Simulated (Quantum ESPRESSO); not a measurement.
**Collinear magnetic orders of NdCd with Quantum ESPRESSO**

Does NdCd prefer parallel or opposed moments, or none?

Method: PBE; plane waves with SSSP 1.3 efficiency PBE potentials, no spin-orbit coupling, in Quantum ESPRESSO 7.5.

## Step 1: Set-up

It takes space group Pm-3m (No. 221, cubic). The conventional cell has a = 3.845 Å, b = 3.845 Å, c = 3.845 Å, α = 90.00°, β = 90.00°, γ = 90.00°. Nd has 8 Cd at 3.33 Å nearest. Cd has 8 Nd at 3.33 Å nearest. Farther neighbours are not listed.

The cell comes from Materials Project 2023-11-01, a database of computed structures, and need not be the stable phase.

## Step 2: Run 1, typed as ferro +

The signs are those of the starting moments on the seeded atoms, the atoms that are given a moment.

ASE passes magmoms on as starting_magnetization. pw.x reads values of 1 or more as Bohr magnetons; where all are smaller, it reads them as fractions of the valence charge.

The input, pw.py:

```python
from ase import Atoms
from ase.calculators.espresso import Espresso, EspressoProfile

atoms = Atoms(['Nd', 'Cd'],
    cell=[[3.84460747, 0.0, 0.0],
         [0.0, 3.84460747, 0.0],
         [0.0, 0.0, 3.84460747]],
    scaled_positions=[[0.5, 0.5, 0.5],
         [0.0, 0.0, 0.0]],
    pbc=True,
    magmoms=[3.0, 0.0])
input_data = {
    'control': {'calculation': 'scf', 'prefix': 'pwscf', 'outdir': './tmp', 'disk_io': 'nowf'},
    'system': {'ecutwfc': 60.0, 'ecutrho': 480.0, 'nbnd': 21, 'occupations': 'smearing', 'smearing': 'fd', 'degauss': 0.00734986, 'nspin': 2},
    'electrons': {'conv_thr': 4e-09, 'electron_maxstep': 150, 'mixing_beta': 0.3},
}
atoms.calc = Espresso(
    profile=EspressoProfile(command='mpirun -n 2 pw.x -nk 2', pseudo_dir='pseudo'),
    pseudopotentials={'Cd': 'Cd.pbe-dn-rrkjus_psl.0.3.1.UPF', 'Nd': 'Nd.paw.z_14.atompaw.wentzcovitch.v1.2.upf'},
    input_data=input_data,
    kpts=(8, 8, 8),
    koffset=(0, 0, 0))
atoms.get_potential_energy()
energy = atoms.calc.results['free_energy']
print(f'free energy: {energy:.6f} eV')
print('site moments (muB):', atoms.get_magnetic_moments().round(3))
```

Launch:

```bash
$ OMP_NUM_THREADS=1 python3 pw.py > pw.log
```

Log:

```text
free energy: -8975.238616 eV
site moments (muB): [3.517 0.041]

--- espresso.pwo ---
Program PWSCF v.7.5 starts

Warning: card &CELL ignored
Warning: card &FCP ignored
Warning: card &RISM ignored

     file Nd.paw.z_14.atompaw.wentzcovitch.v1.2.upf: wavefunction(s)  6S 0P 5D 0D 0F renormalized
     file Cd.pbe-dn-rrkjus_psl.0.3.1.UPF: wavefunction(s)  4D renormalized
     Message from routine setup:
     using ibrav=0 with symmetry is DISCOURAGED, use correct ibrav instead

     K-points division:     npool     =       2
     Subspace diagonalization in iterative solution of the eigenvalue problem:

     G-vector sticks info
     --------------------
     sticks:   dense  smooth     PW     G-vecs:    dense   smooth      PW
     Sum        2025    1005    293                68051    23871    3911

     Using Slab Decomposition

     bravais-lattice index     =            0
     lattice parameter (alat)  =       7.2653  a.u.
     unit-cell volume          =     383.4887 (a.u.)^3
     number of atoms/cell      =            2
     number of atomic types    =            2
     number of electrons       =        26.00
     number of Kohn-Sham states=           21
     kinetic-energy cutoff     =      60.0000  Ry
     charge density cutoff     =     480.0000  Ry
     scf convergence threshold =      4.0E-09
     mixing beta               =       0.3000
     number of iterations used =            8  plain     mixing
     Exchange-correlation= PBE
                           (   1   4   3   4   0   0   0)

     celldm(1)=   7.265255  celldm(2)=   0.000000  celldm(3)=   0.000000
     celldm(4)=   0.000000  celldm(5)=   0.000000  celldm(6)=   0.000000

     crystal axes: (cart. coord. in units of alat)
               a(1) = (   1.000000   0.000000   0.000000 )
               a(2) = (   0.000000   1.000000   0.000000 )
               a(3) = (   0.000000   0.000000   1.000000 )

     reciprocal axes: (cart. coord. in units 2 pi/alat)
               b(1) = (  1.000000  0.000000  0.000000 )
               b(2) = (  0.000000  1.000000  0.000000 )
               b(3) = (  0.000000  0.000000  1.000000 )

     PseudoPot. # 1 for Nd read from file:
     Nd.paw.z_14.atompaw.wentzcovitch.v1.2.upf
     Pseudo is Projector augmented-wave + core cor, Zval = 14.0
     Generated using ATOMPAW code
     Shape of augmentation charge: BESSEL
     Using radial grid of 1105 points,  8 beta functions with:
                l(1) =   0
                l(2) =   0
                l(3) =   1
                l(4) =   1
                l(5) =   2
                l(6) =   2
                l(7) =   3
                l(8) =   3
     Q(r) pseudized with 0 coefficients

     PseudoPot. # 2 for Cd read from file:
     Cd.pbe-dn-rrkjus_psl.0.3.1.UPF
     Pseudo is Ultrasoft + core correction, Zval = 12.0
     Generated using "atomic" code by A. Dal Corso  v.5.0.99 svn rev. 10869
     Using radial grid of 1239 points,  6 beta functions with:
                l(1) =   0
                l(2) =   0
                l(3) =   1
                l(4) =   1
                l(5) =   2
                l(6) =   2
     Q(r) pseudized with 0 coefficients

     atomic species   valence    mass     pseudopotential
     Nd               14.00   144.24200     Nd( 1.00)
     Cd               12.00   112.41400     Cd( 1.00)

     Starting magnetic structure
     atomic species   magnetization
     Nd              0.214
     Cd              0.000

     48 Sym. Ops., with inversion, found

   Cartesian axes

     site n.     atom                  positions (alat units)
         1        Nd     tau(   1) = (   0.5000000   0.5000000   0.5000000  )
         2        Cd     tau(   2) = (   0.0000000   0.0000000   0.0000000  )

     number of k points=    35  Fermi-Dirac smearing, width (Ry)=  0.0073
                       cart. coord. in units 2pi/alat
        k(    1) = (   0.0000000   0.0000000   0.0000000), wk =   0.0019531
        k(    2) = (   0.0000000   0.0000000   0.1250000), wk =   0.0117188
        k(    3) = (   0.0000000   0.0000000   0.2500000), wk =   0.0117188
        k(    4) = (   0.0000000   0.0000000   0.3750000), wk =   0.0117188
        k(    5) = (   0.0000000   0.0000000  -0.5000000), wk =   0.0058594
        [... 30 further k-points ...]

     Dense  grid:    68051 G-vectors     FFT dimensions: (  54,  54,  54)

     Smooth grid:    23871 G-vectors     FFT dimensions: (  36,  36,  36)

     Generating pointlists ...
     new r_m :   0.3572 (alat units)  2.5954 (a.u.) for type    1
     new r_m :   0.3572 (alat units)  2.5954 (a.u.) for type    2

     Initial potential from superposition of free atoms

     starting charge      25.9889, renormalised to      26.0000
     Starting wfcs are   41 randomized atomic wfcs
     Checking if some PAW data can be deallocated...

     Self-consistent Calculation

     iteration #  1     ecut=    60.00 Ry     beta= 0.30
     Davidson diagonalization with overlap
     ethr =  1.00E-02,  avg # of iterations =  1.8

     total energy              =    -658.94860013 Ry
     estimated scf accuracy    <       1.64778989 Ry

     total magnetization       =     5.36 Bohr mag/cell
     absolute magnetization    =     5.36 Bohr mag/cell

     iteration #  2     ecut=    60.00 Ry     beta= 0.30
     Davidson diagonalization with overlap
     ethr =  6.34E-03,  avg # of iterations =  4.7

     total energy              =    -659.44740864 Ry
     estimated scf accuracy    <       7.07194353 Ry

     total magnetization       =     0.88 Bohr mag/cell
     absolute magnetization    =     0.88 Bohr mag/cell

     iteration #  3     ecut=    60.00 Ry     beta= 0.30
     Davidson diagonalization with overlap
     ethr =  6.34E-03,  avg # of iterations =  2.0

     total energy              =    -659.35292283 Ry
     estimated scf accuracy    <       0.79189485 Ry

     total magnetization       =     2.79 Bohr mag/cell
     absolute magnetization    =     2.79 Bohr mag/cell

     [... further iterations left out ...]

     iteration # 18     ecut=    60.00 Ry     beta= 0.30
     Davidson diagonalization with overlap
     ethr =  1.49E-08,  avg # of iterations =  2.1

     total energy              =    -659.66792815 Ry
     estimated scf accuracy    <       0.00000006 Ry

     total magnetization       =     3.83 Bohr mag/cell
     absolute magnetization    =     3.83 Bohr mag/cell

     iteration # 19     ecut=    60.00 Ry     beta= 0.30
     Davidson diagonalization with overlap
     ethr =  2.33E-10,  avg # of iterations =  7.9

     total energy              =    -659.66792863 Ry
     estimated scf accuracy    <       0.00000002 Ry

     total magnetization       =     3.83 Bohr mag/cell
     absolute magnetization    =     3.83 Bohr mag/cell

     iteration # 20     ecut=    60.00 Ry     beta= 0.30
     Davidson diagonalization with overlap
     ethr =  8.88E-11,  avg # of iterations =  2.1

     total energy              =    -659.66792865 Ry
     estimated scf accuracy    <       0.00000004 Ry

     total magnetization       =     3.83 Bohr mag/cell
     absolute magnetization    =     3.83 Bohr mag/cell

     iteration # 21     ecut=    60.00 Ry     beta= 0.30
     Davidson diagonalization with overlap
     ethr =  8.88E-11,  avg # of iterations =  4.2

     Magnetic moment per site  (integrated on atomic sphere of radius R)
     atom   1 (R=0.357)  charge= 11.9564  magn=  3.5167
     atom   2 (R=0.357)  charge= 11.2411  magn=  0.0406

     End of self-consistent calculation

     [... lines left out ...]
     the Fermi energy is    11.2446 ev

!    total energy              =    -659.66792868 Ry
     estimated scf accuracy    <          2.0E-09 Ry
     smearing contrib. (-TS)   =      -0.03305719 Ry
     internal energy E=F+TS    =    -659.63487149 Ry

     The total energy is F=E-TS. E is the sum of the following terms:
     one-electron contribution =     -54.60835593 Ry
     hartree contribution      =      51.65900168 Ry
     xc contribution           =     -57.10320571 Ry
     ewald contribution        =    -169.86762326 Ry
     one-center paw contrib.   =    -429.71468828 Ry

     total magnetization       =     3.83 Bohr mag/cell
     absolute magnetization    =     3.83 Bohr mag/cell

     convergence has been achieved in  21 iterations

=------------------------------------------------------------------------------=
   JOB DONE.
=------------------------------------------------------------------------------=
```

Elapsed: 1.7 min, on 2 MPI ranks of Arm Neoverse V2, shared host; peak memory 0.92 GiB; 3.4 min of CPU time.

Spin moment in the atom's sphere by atom:

```tsv
atom	spin moment in the atom's sphere (μB)
Nd1	3.52
Cd2	0.04
```

This step gave:

| Item | Value |
| --- | --- |
| smearing term TS | 0.4498 eV |
| magnetization | 3.831 μB |
| absolute magnetization | 3.832 μB |
| final state | ferromagnetic |

## Step 3: Start 2: antiferro q=(1/2,1/2,1/2) +−

This order needs a doubled cell of 4 atoms. The wavevector q is in fractions of the reciprocal vectors of the crystal's primitive cell, as the cells of these inputs are built from it; moments change sign between cells as cos(2π q·R).

The input, pw.py:

```python
from ase import Atoms
from ase.calculators.espresso import Espresso, EspressoProfile

atoms = Atoms(['Nd', 'Nd', 'Cd', 'Cd'],
    cell=[[7.68921494, 0.0, 0.0],
         [3.84460747, 3.84460747, 0.0],
         [3.84460747, 0.0, 3.84460747]],
    scaled_positions=[[0.75, 0.5, 0.5],
         [0.25, 0.5, 0.5],
         [0.0, 0.0, 0.0],
         [0.5, 0.0, 0.0]],
    pbc=True,
    magmoms=[3.0, -3.0, 0.0, 0.0])
input_data = {
    'control': {'calculation': 'scf', 'prefix': 'pwscf', 'outdir': './tmp', 'disk_io': 'nowf'},
    'system': {'ecutwfc': 60.0, 'ecutrho': 480.0, 'nbnd': 35, 'occupations': 'smearing', 'smearing': 'fd', 'degauss': 0.00734986, 'nspin': 2},
    'electrons': {'conv_thr': 8e-09, 'electron_maxstep': 150, 'mixing_beta': 0.3},
}
atoms.calc = Espresso(
    profile=EspressoProfile(command='mpirun -n 2 pw.x -nk 2', pseudo_dir='pseudo'),
    pseudopotentials={'Cd': 'Cd.pbe-dn-rrkjus_psl.0.3.1.UPF', 'Nd': 'Nd.paw.z_14.atompaw.wentzcovitch.v1.2.upf'},
    input_data=input_data,
    kpts=(4, 8, 8),
    koffset=(0, 0, 0))
atoms.get_potential_energy()
energy = atoms.calc.results['free_energy']
print(f'free energy: {energy:.6f} eV')
print('site moments (muB):', atoms.get_magnetic_moments().round(3))
```

Launch:

```bash
$ OMP_NUM_THREADS=1 python3 pw.py > pw.log
```

Log:

```text
     [... lines left out ...]
--- espresso.pwo ---
Program PWSCF v.7.5 starts
     [... lines left out ...]
     number of atoms/cell      =            4
     [... lines left out ...]
     number of electrons       =        52.00
     number of Kohn-Sham states=           35
     kinetic-energy cutoff     =      60.0000  Ry
     charge density cutoff     =     480.0000  Ry
     scf convergence threshold =      8.0E-09
     [... lines left out ...]
     48 Sym. Ops., with inversion, found (24 have fractional translation)
     [... lines left out ...]
     number of k points=    19  Fermi-Dirac smearing, width (Ry)=  0.0073
     [... lines left out ...]
     iteration # 49     ecut=    60.00 Ry     beta= 0.30
     [... lines left out ...]
[key lines of the parts left out:]
total energy              =   -1319.15723415 Ry
total magnetization       =     8.74 Bohr mag/cell
```

Wall time 13 min (2 MPI ranks); peak memory 1.7 GiB.

Residual by cycle:

cycle, log10 residual and a bar from the least value:
```
        1        1.7 
        5        2.1 ########
       10        2.3 ############
       14        2.9 ######################
       18        3.2 ############################
       22        3.2 ############################
       27        2.5 ###############
       31        2.1 ########
       35        3.3 ##############################
       39        3.1 ##########################
       44        3.1 ##########################
       48        2.4 #############
```

The run was cut off at its time limit.

After 48 cycles the residual stands at 226.

## Step 4: Run 3, typed as antiferro q=(0,1/2,1/2) +−

The cell is doubled to 4 atoms to hold this order.

Changes to pw.py since step 3:

```diff
@@ -4,9 +4,9 @@
 atoms = Atoms(['Nd', 'Nd', 'Cd', 'Cd'],
-    cell=[[7.68921494, 0.0, 0.0],
-         [3.84460747, 3.84460747, 0.0],
-         [3.84460747, 0.0, 3.84460747]],
-    scaled_positions=[[0.75, 0.5, 0.5],
-         [0.25, 0.5, 0.5],
+    cell=[[3.84460747, 0.0, 0.0],
+         [0.0, 7.68921494, 0.0],
+         [0.0, 3.84460747, 3.84460747]],
+    scaled_positions=[[0.5, 0.0, 0.5],
+         [0.5, 0.5, 0.5],
          [0.0, 0.0, 0.0],
-         [0.5, 0.0, 0.0]],
+         [0.0, 0.5, 0.0]],
     pbc=True,
@@ -22,3 +22,3 @@
     input_data=input_data,
-    kpts=(4, 8, 8),
+    kpts=(8, 4, 8),
     koffset=(0, 0, 0))
```

Launch:

```bash
$ OMP_NUM_THREADS=1 python3 pw.py > pw.log
```

Log:

```text
     [... lines left out ...]
--- espresso.pwo ---
Program PWSCF v.7.5 starts
     [... lines left out ...]
     number of atoms/cell      =            4
     [... lines left out ...]
     number of electrons       =        52.00
     number of Kohn-Sham states=           35
     kinetic-energy cutoff     =      60.0000  Ry
     charge density cutoff     =     480.0000  Ry
     scf convergence threshold =      8.0E-09
     [... lines left out ...]
     16 Sym. Ops., with inversion, found ( 8 have fractional translation)
     [... lines left out ...]
     number of k points=    45  Fermi-Dirac smearing, width (Ry)=  0.0073
     [... lines left out ...]
     iteration # 39     ecut=    60.00 Ry     beta= 0.30
     [... lines left out ...]
[key lines of the parts left out:]
total energy              =   -1319.33839068 Ry
total magnetization       =     0.08 Bohr mag/cell
```

Wall time 14 min (2 MPI ranks); peak memory 1.9 GiB.

Residual by cycle:

cycle, log10 residual and a bar from the least value:
```
        1        1.6 #########################
        4        2.2 ##############################
        8        2.2 ##############################
       11        1.8 ###########################
       14       -0.1 ###########
       18        2.0 ############################
       21        1.2 ######################
       25        0.4 ################
       28        0.6 #################
       31       -0.3 ##########
       35        0.0 ############
       38       -1.5
```

The run was cut off at its time limit.

After 38 cycles the residual stands at 0.033.

[end of part 1 of 2]

[Logs and program files are shortened in this print: banners, set-up blocks, solver, clock and traceback lines can be left out without a mark of their own.]

[Logs are printed without paths, hosts, clocks, repeated set-up lines and the standing remarks that a program may print on its own settings, such as how far it seeks lower states.]

[Hosts, paths, dates, database ids (printed as entryN), source tags and the programs' standing remarks are cut or masked in the printed files.]

[Where a cell is said to come from a database of computed structures, the database is the Materials Project.]
